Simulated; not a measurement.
**Tl2NiF4: checking a spin model with pencil and paper**

Task: from a short table of exchange couplings for Tl2NiF4, derive the molecular field and what follows from it.

Program: an electronic-structure code. Level of theory: PBEsol with U = 6 eV on Ni d; plane-wave spin-polarised DFT, collinear, default PAW files, exchange couplings from one run's states. Results are calculated unless marked as measured.

In doubt: couplings from runs with rigid moments are approximate, which bears on exchange couplings and what follows from them.

## 1. Set-up

The structure is tetragonal, space group I4/mmm (No. 139). The conventional cell has a = 4.052 Å, b = 4.052 Å, c = 13.887 Å, α = 90.00°, β = 90.00°, γ = 90.00°. Tl has 9 F at 2.87 to 2.90 Å nearest. Ni has 6 F at 1.98 to 2.03 Å nearest. Nearest to F lie 1 Ni at 1.98 Å. F has 2 Ni at 2.03 Å nearest. Farther neighbours and most contacts between anions are not listed.

## 2. Given

Contents of input.yaml:

```yaml
crystal:
  lattice:
    - [-2.02587001, 2.02587001, 6.94334045]
    - [2.02587001, -2.02587001, 6.94334045]
    - [4.05174002, 4.05174002, -13.8866809]
  atoms:
    - { symbol: Tl, position: [0.35042292, 0.35042292, 0.0] }
    - { symbol: Tl, position: [0.35042292, 0.35042292, 0.5] }
    - { symbol: Tl, position: [0.64957708, 0.64957708, 0.0] }
    - { symbol: Tl, position: [0.64957708, 0.64957708, 0.5] }
    - { symbol: Ni, position: [0.0, 0.0, 0.0], spin: 1.7 }
    - { symbol: Ni, position: [0.0, 0.0, 0.5], spin: -1.7 }
    - { symbol: F, position: [0.14268283, 0.14268283, 0.0] }
    - { symbol: F, position: [0.14268283, 0.14268283, 0.5] }
    - { symbol: F, position: [0.85731717, 0.85731717, 0.0] }
    - { symbol: F, position: [0.85731717, 0.85731717, 0.5] }
    - { symbol: F, position: [0.5, 0.0, 0.25] }
    - { symbol: F, position: [0.5, 0.0, 0.75] }
    - { symbol: F, position: [0.0, 0.5, 0.25] }
    - { symbol: F, position: [0.0, 0.5, 0.75] }
magnetization:
  spin_polarized: true
kpoints:
  mp_grid: { grid: [8, 8, 4] }
  band_path:
    path:
      - [0.0, 0.0, 0.0]
      - [-0.5, -0.5, 1.0]
      - [-0.2925653525, -0.7074346475, 1.0]
      - [0.2925653525, -0.2925653525, 0.0]
      - [0.0, 0.0, 0.0]
      - [0.0, 0.0, -0.5]
      - [0.2925653525, -0.2925653525, -0.5]
    npoints: 11
hamiltonian:
  xc: pbesol
  hubbard:
    sites: [{ species: Ni, l: d, u_eff: 6.0, starting_ns: occupation_matrices }]
    projectors: ortho-atomic
scf:
  occupations: { method: fermi_dirac, width: 0.1 }
  lower_state_search: "off"
output:
  write_bands: true
  eigenstates:
    nscf_kmesh: { grid: [8, 8, 4] }
    top_band: c108
    exchange_couplings: { magnetic: [{ species: Ni }] }
checkpoint:
  read: ground.run
```

On the command line:

```sh
$ dft run input.yaml --threads 4 --pin off --max-ram 8192MiB --backend cpu --events-out ev --progress --plain --runs-dir out
```

Numbers of over 12 decimals in the logs are rounded to 6 here.

What it wrote:

```text
[...]
k-point 0 ↑: bands = [... 68 lower, 4.0964, 4.2242, 4.8690, 5.1036, 9.3611, 10.1371, 10.2952, 10.3447, ... 13 higher]
  k-point 1 ↑: bands = [... 68 lower, 4.4829, 4.7048, 5.1494, 5.2269, 9.5521, 10.0463, 10.2384, 10.4727, ... 13 higher]
  k-point 2 ↑: bands = [... 68 lower, 4.8296, 5.2591, 5.2620, 5.3297, 9.7726, 9.9613, 10.4506, 10.7038, ... 13 higher]
  k-point 54 ↓: bands = [... 68 lower, 5.0830, 5.1713, 5.1998, 5.2398, 9.9607, 10.0493, 10.4582, 10.4591, ... 13 higher]
Occupation matrices written to <dir>
[key lines of the parts left out:]
SCF converged after 17 iterations
Magnetization: 0.0000 μB (72.0000 up, 72.0000 down)
Free energy (F): -63195.657538 eV
Fermi energy:    7.439454 eV
```

It took 18 min on 4 threads of Intel Xeon Platinum 8488C (Sapphire Rapids), shared host; peak memory 5.1 GiB.

This run about the antiferromagnetic state, at constrained moments, gave the couplings below. The convention is E = −Σ J_ij e_i·e_j over ordered pairs of unit vectors, so every pair counts twice and J > 0 favours parallel moments. The Ni atoms that carry the moments see the same couplings, so one of them stands for all; s is +1 for neighbours whose moment is parallel in this state and −1 for opposed ones.

```tsv
distance (Å)	neighbours z	s	J (meV)
4.05	4	-1	-5.54
5.73	4	+1	-0.117
```

Shells beyond 5.73 Å are left out: from this cut on the running sum stays, over the next shells, within 2.5 % of the sum out to 11.0 Å, so closeness to the program's value is partly built in; the exercise shows the formula.

## 3. Mean-field temperature

Replace the neighbours of one spin by their thermal mean, ⟨e_j⟩ = s_j m ẑ. Since each pair enters the energy twice, the spin feels E = −h e_z with h = 2 J₀ m and J₀ = Σ z s J. A classical unit vector in this field has m = L(h/k_BT), and the Langevin function starts as L(x) ≈ x/3. A solution with m ≠ 0 first appears where 2 J₀/(3 k_BT) = 1.

| distance (Å) | z × s × J | term (meV) | running J₀ (meV) | 2 J₀/3k_B (K) |
| --- | --- | --- | --- | --- |
| 4.05 | 4 × (-1) × (-5.54) | 22.2 | 22.2 | 171 |
| 5.73 | 4 × (+1) × (-0.117) | -0.468 | 21.7 | 168 |

With k_B = 0.08617 meV/K: T = 2 × 21.69 / (3 × 0.08617) = 168 K. The program, summing all shells, gives 170 K.

## 4. A check against total energies

The energy of a collinear order is −Σ z s J a spin, with the signs s of that order. Summed by program over every pair out to 11.0 Å, against the free energies of self-consistent runs at a smearing of 0.1 eV (meV a magnetic atom, above «antiferro q=(0,0,1/2) +−»; q in fractions of the reciprocal vectors of the smallest cell):

| typed order | from the couplings | self-consistent | largest moment (μB) |
| --- | --- | --- | --- |
| antiferro q=(0,1/2,0) +− | 21.2 | 21.9 | 1.73 |
| ferro + | 44.3 | 45.3 | 1.74 |

## 5. What came out

```
J₀ from the table                     : 21.7 meV
mean-field temperature by hand        : 168 K
mean-field temperature of the program : 170 K
```

In words: The table gives J₀ = 21.7 meV and a mean-field temperature of 168 K, 1.2 % from the program's value. Summed by distance, the neighbours at 4.05 Å support the order most, with 22.2 meV. The couplings miss the energies of the other orders by up to 3 %; leaving out the last 1 Å of pairs moves the sums by under 0.01 meV. Couplings as large as those listed do not join the spins in all three directions, so the real order hangs on weaker ones, and an isotropic model of layers or chains alone would not order above 0 K. Mean field leaves out fluctuations and overshoots; the program gave no Tyablikov temperature for this state.

Caveats: In sibling runs with other settings (the kind of rotation and the Hubbard U; 6 of 6 at rigid moments) the mean-field temperature, where this order stays the lowest by its couplings, runs from 97.5 to 494 K. This exercise is set only for crystals whose listed pairs give the program's mean-field value within 4 %, so that agreement is no test of the method. Temperatures are for classical spins of fixed length. The cell is a computed entry of a database, at its computed volume; whether it is the phase that this substance takes at low temperature was not checked, so the results belong to this structure alone. Left out of this account: 6 Monte Carlo runs that failed a check (kept pairs that miss the full mean field or do not join the spins in all directions, a cold end out of equilibrium, or a doubtful anisotropy). The program's own search for lower states was off in the run that this rests on.

[Logs and program files are shortened in this print: banners, set-up blocks, solver, clock and traceback lines can be left out without a mark of their own.]

[Logs are printed without paths, hosts, clocks, repeated set-up lines and the standing remarks that a program may print on its own settings, such as how far it seeks lower states.]

[Hosts, paths, dates, database ids (printed as entryN), source tags and the programs' standing remarks are cut or masked in the printed files.]

[Where a cell is said to come from a database of computed structures, the database is the Materials Project.]
